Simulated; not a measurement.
# CeCuSn: parallel and opposed starts

Does CeCuSn prefer parallel or opposed moments?

Calculated with an electronic-structure code; PBE with U = 6 eV on Ce f; plane-wave spin-polarised DFT, collinear, default PAW files, self-consistent single point.

In doubt: a part-filled 4f shell, where there is one, can sit in one of many states, so energies may not be the lowest and differences between runs may mislead.

### Step 1. The structure

The structure is hexagonal, space group P6_3/mmc (No. 194). Conventional cell: a = 4.583 Å, b = 4.583 Å, c = 7.865 Å, α = 90.00°, β = 90.00°, γ = 120.00°. Ce has 6 Sn at 3.30 Å and 6 Cu at 3.30 Å nearest. Nearest to Cu lie 3 Sn at 2.65 Å and 6 Ce at 3.30 Å. Nearest to Sn lie 3 Cu at 2.65 Å and 6 Ce at 3.30 Å. Farther neighbours are not listed.

Structure file:

```cif
data_structure
_symmetry_space_group_name_H-M 'P6_3/mmc'
_symmetry_Int_Tables_number 194
_cell_length_a 4.5830
_cell_length_b 4.5830
_cell_length_c 7.8650
_cell_angle_alpha 90.000
_cell_angle_beta 90.000
_cell_angle_gamma 120.000
_cell_volume 143.06
loop_
_atom_site_label
_atom_site_type_symbol
_atom_site_symmetry_multiplicity
_atom_site_Wyckoff_symbol
_atom_site_fract_x
_atom_site_fract_y
_atom_site_fract_z
_atom_site_occupancy
Ce1 Ce 2 a 0.00000 0.00000 0.00000 1
Cu1 Cu 2 c 0.33333 0.66667 0.25000 1
Sn1 Sn 2 d 0.33333 0.66667 0.75000 1
```

This is not the lowest state: the start «antiferro q=(0,1/2,0) +−+−» had converged 0.11 meV an atom lower before its run was cut in a later stage, so the results are those of an excited state.

### Step 2. Order 1, typed as ferro ++

A self-consistent run from these starting moments shows which magnetic state they lead to.

All moments start parallel, the simplest order.

input.yaml

```yaml
crystal:
  lattice:
    - [4.583, 0.0, 0.0]
    - [-2.2915, 3.9689944255, 0.0]
    - [0.0, 0.0, 7.865]
  atoms:
    - { symbol: Ce, position: [0.0, 0.0, 0.0], spin: 1.0 }
    - { symbol: Ce, position: [0.0, 0.0, 0.5], spin: 1.0 }
    - { symbol: Cu, position: [0.3333333333, 0.6666666667, 0.25] }
    - { symbol: Cu, position: [0.6666666667, 0.3333333333, 0.75] }
    - { symbol: Sn, position: [0.3333333333, 0.6666666667, 0.75] }
    - { symbol: Sn, position: [0.6666666667, 0.3333333333, 0.25] }
magnetization:
  spin_polarized: true
kpoints:
  mp_grid: { grid: [10, 10, 6] }
hamiltonian:
  xc: pbe
  hubbard: { sites: [{ species: Ce, l: f, u_eff: 6.0 }] }
scf:
  occupations: { method: fermi_dirac, width: 0.1 }
checkpoint:
  write: ground.run
  compress: false
  write_wavefunctions: false
  write_every: 100000
```

Started as:

```bash
> dft run input.yaml --threads 4 --pin off --max-ram 8192MiB --backend cpu --events-out ev --progress --plain --runs-dir out
```

Numbers of over 12 decimals in the logs are rounded to 6 here.

Output:

```text
Ce: projections on atomic orbitals take those of the free atom [Kr 4d10] 4f1 5s2 5p6 5d1 6s2, of charge +0.00 (hamiltonian.pseudopotentials.projection_atoms); the dataset's partial waves leave at most 1.4e-5 of an orbital's norm unspanned inside its sphere
Cu: projections on atomic orbitals take those of the free atom [Ne] 3s2 3p6 3d10 4s1, of charge +0.00 (hamiltonian.pseudopotentials.projection_atoms); the dataset's partial waves leave at most 2.0e-6 of an orbital's norm unspanned inside its sphere
Sn: projections on atomic orbitals take those of the free atom [Kr] 4d10 5s2 5p2, of charge +0.00 (hamiltonian.pseudopotentials.projection_atoms); the dataset's partial waves leave at most 5.0e-6 of an orbital's norm unspanned inside its sphere
band count auto-derived: 64 (N_el = 90.0; filled up to band 45; 56 by the electrons, moments and atoms)
Engine: dft, aarch64-unknown-linux-gnu
Pseudopotentials: kind: paw
Pseudopotential: Ce, paw, valence charge 12, recommended cutoff 420 eV (normal), Ce.paw
Pseudopotential: Cu, paw, valence charge 19, recommended cutoff 420 eV (normal), Cu.paw
Pseudopotential: Sn, paw, valence charge 14, recommended cutoff 420 eV (normal), Sn.paw
Functional definition: PBE
  parameter kappa = 0.804
  parameter beta = 0.066725
  exchange = pbe_x(kappa = kappa, mu = beta*pi^2/3)
  correlation = pbe_c(beta = beta)
Crystal: 6 atoms, lattice volume = 143.064 Å³
Basis set: ecut = 420 eV, 2817 PW (Γ)
Bands: 69, of which v1, the nominal top of the filled ones, is band 45 counted from 1 (44 counted from 0)
Symmetry: 24 space group operations
Space group: P63/mmc (ITA 194), of the structure as read, at distance tolerance 5.2e-5 Å
Magnetic group: BNS 194.263 (UNI 1493), of the structure as read, at distance tolerance 5.2e-5 Å
k-points: 56 of 600
Non-local potential: Ce, projectors of the file, l = 0: 3, l = 1: 2, l = 2: 2, l = 3: 3
Non-local potential: Cu, projectors of the file, l = 0: 3, l = 1: 2, l = 2: 3, l = 3: 1
Non-local potential: Sn, projectors of the file, l = 0: 2, l = 1: 2, l = 2: 2, l = 3: 2
PAW form: soft (Blöchl's): semilocal exchange-correlation on the pseudo side does not see the compensation charge
PAW one-centre angular grid: Ce, 590 points (default); XC on 64 Gauss nodes
PAW one-centre angular grid: Cu, 590 points (default); XC on 64 Gauss nodes
PAW one-centre angular grid: Sn, 590 points (default); XC on 64 Gauss nodes
Initial density: superposition of atomic densities (chi_scale 0.1, normalization cell, long waves kept (reshape's long-wave potential 0.00 eV rms))
Initial wavefunctions: pseudopotential atomic-orbital guess
Functional: x = pbe(κ = 0.804, μ = 0.219515), c = pbe(β = 0.066725)
SCF iter   1: F=—  HF=-38459.297208 eV  |F-HF|=—  |Δ(HF+E_count)|=         —  Δρ=1.67e-1 (↑1.52e-1 ↓1.67e-1)  dr2=1.13e2  dr2_m=1.11e0  M=2.092 μB ∫|m|=2.133 μB  β_m=0.30  ethr=3.10e-3  ⟨swp⟩=5.4  Hψ=31584  notcnv=0  defer=79
preconditioner: auto → Kerker (q_TF=auto, 2.525 Å⁻¹)  [metal: Δε(μ)=0.001 eV  Ē_g=12.708 eV  σ=0.100 eV  W_gap=0.00  n_scr=36 (ndim 8)  ℏωp=26.0 eV  f_vac=0.001  D(μ)=9.03/eV (n_scr^D=98)]
spin=Collinear: Kerker preconditioning applied to the charge; magnetization (m = ρ↑ − ρ↓) channel mixes plain (no charge-response kernel on spin).
SCF iter   2: F=—  HF=-38458.828362 eV  |F-HF|=—  |Δ(HF+E_count)|=   4.69e-1  Δρ=9.28e-2 (↑7.94e-2 ↓9.28e-2)  dr2=1.91e1  dr2_m=5.66e-1  M=2.055 μB ∫|m|=2.101 μB  β_m=0.25  ethr=3.10e-3  ⟨swp⟩=3.0  Hψ=19885  notcnv=0
SCF iter   3: F=—  HF=-38452.619043 eV  |F-HF|=—  |Δ(HF+E_count)|=    6.21e0  Δρ=5.04e-2 (↑2.94e-2 ↓5.04e-2)  dr2=2.90e0  dr2_m=4.19e-1  M=2.064 μB ∫|m|=2.116 μB  β_m=0.47  ethr=3.10e-3  ⟨swp⟩=2.5  Hψ=17593  notcnv=0
SCF iter   4: F=—  HF=-38451.889109 eV  |F-HF|=—  |Δ(HF+E_count)|=   7.30e-1  Δρ=2.48e-2 (↑1.70e-2 ↓2.48e-2)  dr2=1.44e0  dr2_m=8.33e-2  M=2.089 μB ∫|m|=2.153 μB  β_m=0.61  ethr=3.10e-3  ⟨swp⟩=2.9  Hψ=17533  notcnv=0
SCF iter   5: F=—  HF=-38451.746267 eV  |F-HF|=—  |Δ(HF+E_count)|=   1.43e-1  Δρ=3.99e-3 (↑2.38e-3 ↓3.99e-3)  dr2=2.92e-2  dr2_m=3.11e-3  M=2.086 μB ∫|m|=2.162 μB  β_m=0.76  ethr=1.60e-3  ⟨swp⟩=2.4  Hψ=13155  notcnv=0
SCF iter   6: F=—  HF=-38451.771490 eV  |F-HF|=—  |Δ(HF+E_count)|=   2.52e-2  Δρ=1.19e-3 (↑1.03e-3 ↓1.19e-3)  dr2=3.85e-3  dr2_m=1.10e-4  M=2.094 μB ∫|m|=2.171 μB  β_m=0.86  ethr=3.25e-5  ⟨swp⟩=2.0  Hψ=14789  notcnv=0
SCF iter   7: F=—  HF=-38451.772938 eV  |F-HF|=—  |Δ(HF+E_count)|=   1.45e-3  Δρ=5.60e-4 (↑4.73e-4 ↓5.60e-4)  dr2=1.12e-3  dr2_m=1.33e-5  M=2.101 μB ∫|m|=2.178 μB  β_m=0.90  ethr=4.28e-6  ⟨swp⟩=1.9  Hψ=11518  notcnv=0
SCF iter   8: F=—  HF=-38451.772894 eV  |F-HF|=—  |Δ(HF+E_count)|=   4.40e-5  Δρ=2.62e-4 (↑2.49e-4 ↓2.62e-4)  dr2=3.57e-4  dr2_m=2.02e-7  M=2.102 μB ∫|m|=2.180 μB  β_m=0.91  ethr=1.25e-6  ⟨swp⟩=1.6  Hψ=10634  notcnv=0
SCF iter   9: F=—  HF=-38451.772875 eV  |F-HF|=—  |Δ(HF+E_count)|=   1.99e-5  Δρ=1.36e-4 (↑1.32e-4 ↓1.36e-4)  dr2=1.05e-4  dr2_m=2.75e-8  M=2.103 μB ∫|m|=2.181 μB  β_m=0.92  ethr=3.96e-7  ⟨swp⟩=1.2  Hψ=7847  notcnv=0
Initial density: handed on by an earlier stage of this run
SCF iter   1: F=—  HF=-38451.808259 eV  |F-HF|=—  |Δ(HF+E_count)|=         —  Δρ=1.57e-2 (↑1.57e-2 ↓7.05e-4)  dr2=7.03e-2  dr2_m=8.72e-2  M=2.109 μB ∫|m|=2.232 μB  ethr=1.11e-6  ⟨swp⟩=7.3  Hψ=45254  notcnv=0  defer=241
iteration 1: the SCF starts in the orbital order of the open f shells that the search before it chose, by its bands or by converging an SCF in each of two, with that order's moments; the next order that was found lies 7 meV higher
preconditioner: auto → Kerker (q_TF=auto, 2.525 Å⁻¹)  [metal: Δε(μ)=0.009 eV  Ē_g=12.876 eV  σ=0.100 eV  W_gap=0.02  n_scr=36 (ndim 8)  ℏωp=26.0 eV  f_vac=0.002  D(μ)=2.05/eV (n_scr^D=10)]
spin=Collinear: Kerker preconditioning applied to the charge; magnetization (m = ρ↑ − ρ↓) channel mixes plain (no charge-response kernel on spin).
SCF iter   2: F=—  HF=-38451.820151 eV  |F-HF|=—  |Δ(HF+E_count)|=   1.19e-2  Δρ=1.02e-3 (↑7.11e-4 ↓1.02e-3)  dr2=2.03e-3  dr2_m=3.61e-4  M=2.121 μB ∫|m|=2.269 μB  β_m=0.30  ethr=1.11e-6  ⟨swp⟩=4.0  Hψ=22811  notcnv=0
SCF iter   3: F=—  HF=-38451.820194 eV  |F-HF|=—  |Δ(HF+E_count)|=   4.26e-5  Δρ=7.51e-4 (↑2.90e-4 ↓7.51e-4)  dr2=4.98e-4  dr2_m=2.12e-4  M=2.124 μB ∫|m|=2.273 μB  β_m=0.34  ethr=1.11e-6  ⟨swp⟩=2.0  Hψ=10754  notcnv=0
SCF iter   4: F=—  HF=-38451.820331 eV  |F-HF|=—  |Δ(HF+E_count)|=   1.37e-4  Δρ=5.16e-4 (↑2.42e-4 ↓5.16e-4)  dr2=3.13e-4  dr2_m=1.18e-4  M=2.126 μB ∫|m|=2.277 μB  β_m=0.42  ethr=5.54e-7  ⟨swp⟩=2.0  Hψ=9344  notcnv=0
SCF iter   5: F=—  HF=-38451.820542 eV  |F-HF|=—  |Δ(HF+E_count)|=   2.12e-4  Δρ=1.84e-4 (↑5.97e-5 ↓1.84e-4)  dr2=3.39e-5  dr2_m=1.57e-5  M=2.131 μB ∫|m|=2.287 μB  β_m=0.77  ethr=3.48e-7  ⟨swp⟩=2.0  Hψ=11938  notcnv=0
SCF iter   6: F=—  HF=-38451.820601 eV  |F-HF|=—  |Δ(HF+E_count)|=   5.87e-5  Δρ=2.97e-5 (↑1.83e-5 ↓2.97e-5)  dr2=9.84e-7  dr2_m=5.38e-7  M=2.136 μB ∫|m|=2.297 μB  β_m=0.88  ethr=3.77e-8  ⟨swp⟩=2.0  Hψ=12676  notcnv=0
SCF iter   7: F=—  HF=-38451.820604 eV  |F-HF|=—  |Δ(HF+E_count)|=   3.15e-6  Δρ=1.40e-5 (↑1.40e-5 ↓9.68e-6)  dr2=3.32e-7  dr2_m=6.66e-8  M=2.136 μB ∫|m|=2.298 μB  β_m=0.94  ethr=1.09e-9  ⟨swp⟩=2.1  Hψ=12423  notcnv=0
SCF iter   8: F=—  HF=-38451.820605 eV  |F-HF|=—  |Δ(HF+E_count)|=   1.02e-6  Δρ=1.10e-5 (↑1.10e-5 ↓9.44e-6)  dr2=3.33e-7  dr2_m=1.46e-8  M=2.137 μB ∫|m|=2.299 μB  β_m=0.97  ethr=3.69e-10  ⟨swp⟩=2.0  Hψ=12278  notcnv=0
SCF iter   9: F=—  HF=-38451.820606 eV  |F-HF|=—  |Δ(HF+E_count)|=   5.06e-7  Δρ=9.92e-6 (↑9.92e-6 ↓7.64e-6)  dr2=2.77e-7  dr2_m=8.75e-9  M=2.137 μB ∫|m|=2.299 μB  β_m=0.99  ethr=3.69e-10  ⟨swp⟩=2.0  Hψ=12757  notcnv=0
SCF iter  10: F=—  HF=-38451.820606 eV  |F-HF|=—  |Δ(HF+E_count)|=   4.21e-7  Δρ=2.99e-6 (↑2.99e-6 ↓2.43e-6)  dr2=2.10e-8  dr2_m=3.03e-9  M=2.137 μB ∫|m|=2.299 μB  β_m=0.82  ethr=1.11e-10  ⟨swp⟩=2.0  Hψ=21111  notcnv=0
SCF iter  11: F=-38451.820606 eV  HF=-38451.820606 eV  |F-HF|=8.11e-9  |Δ(HF+E_count)|=   9.50e-8  Δρ=2.25e-6 (↑2.25e-6 ↓2.04e-6)  dr2=2.05e-8  dr2_m=1.18e-9  M=2.137 μB ∫|m|=2.299 μB  ethr=2.33e-11  ⟨swp⟩=4.4  Hψ=23882  notcnv=0
SCF 1 converged in 11 iterations: F = -38451.820606 eV  dr2 = 2.05e-8
  greatest PAW one-centre occupation: 1.000 electrons in one spin orbital (limit 2), on the Cu atom at site 3 (counted from 0), in its partial waves of l = 0
SCF converged after 20 iterations (9 of them in the search for the orbital order of the open f shells)
Magnetization: 2.1371 μB (46.0686 up, 43.9314 down)
Absolute magnetization: 2.2688 μB (∫|ρ↑−ρ↓|, with the PAW one-centre terms)
Spin contamination: 0.0641 ħ² per cell (⟨S²⟩ above its minimum at these occupations)
Per-site moments (μB) at R_I (Å): [(1.022647, 1.359839), (1.022647, 1.359839), (0.00287407, 1.091473), (0.00287407, 1.091473), (-0.010344, 1.091473), (-0.010344, 1.091473)]
Free energy (F): -38451.820606 eV
Harris-Foulkes:  -38451.820606 eV  (|F-HF|=8.11e-9)
Internal energy: -38451.746896 eV  (E = F + TS)
E sigma→0 (E₀):  -38451.783751 eV
Entropy (-TS):   -0.073711 eV (-12.285 meV/atom)
Fermi energy:    12.643899 eV
--- Per-component energies (eV) ---
  E_band       = -1028.519910
  E_kinetic    = 1713.898489
  E_local      = -13396.980658  (includes V_loc(G=0)·N_el)
  E_nonlocal   = 640.191825
  E_hartree    = 6246.871291
  E_xc         = -1387.934194
  E_vxc        = -915.626874  (∫ρ·V_xc dr)
  E_hubbard    = 0.367540  (on-site DFT+U / exact-exchange correction)
  E_vhub       = -5.540334  (the Hubbard potential's part of the band-sum identity)
  E_paw        = -22565.353984  (= ΣΔE_a)
  E_vpaw       = -1558.185990  (= ΣTr[D̂ρ^β])
  E_aug_tail   = 0.000590  (compensation charges beyond the density's cutoff)
  E_ewald      = -9702.807795
  E_smearing   = -0.073711  (= −TS)
  E_closure    = -0.000000  (closes the sum)
  Σ components = -38451.820606   (vs F -38451.820606, Δ=0.00e0)
--- Band table (eV; the first three rows and the last of 112) ---
  k-point 0 ↑: bands = [... 41 lower, 11.7559, 11.7559, 12.5335, 13.3612, 13.3612, 13.8142, 13.8142, 14.1957, ... 20 higher]
  k-point 1 ↑: bands = [... 41 lower, 11.8286, 11.8286, 12.4844, 13.3433, 13.3433, 13.4450, 13.4450, 14.0173, ... 20 higher]
  k-point 2 ↑: bands = [... 41 lower, 12.0375, 12.0375, 12.0935, 12.8061, 12.8061, 13.6964, 13.6964, 13.9625, ... 20 higher]
  k-point 55 ↓: bands = [... 41 lower, 10.6133, 12.1719, 12.1719, 13.0563, 13.0563, 15.2132, 15.2132, 15.9303, ... 20 higher]
Occupation matrices written to <dir>
```

Wall time 1.8 min (4 threads of Arm Neoverse V2, shared host); peak memory 1.3 GiB; 6.2 min of CPU time.

Site moment by atom:

| atom | site moment (μB) |
| --- | --- |
| Ce1 | 1.02 |
| Ce2 | 1.02 |
| Cu3 | 0.00 |
| Cu4 | 0.00 |
| Sn5 | -0.01 |
| Sn6 | -0.01 |

The run ends ferromagnetic, with moments up to 1.02 μB.

(Continued in part 2 of 3.)

[Logs and program files are shortened in this print: banners, set-up blocks, solver, clock and traceback lines can be left out without a mark of their own.]

[Logs are printed without paths, hosts, clocks, repeated set-up lines and the standing remarks that a program may print on its own settings, such as how far it seeks lower states.]

[Hosts, paths, dates, database ids (printed as entryN), source tags and the programs' standing remarks are cut or masked in the printed files.]

[Where a cell is said to come from a database of computed structures, the database is the Materials Project.]
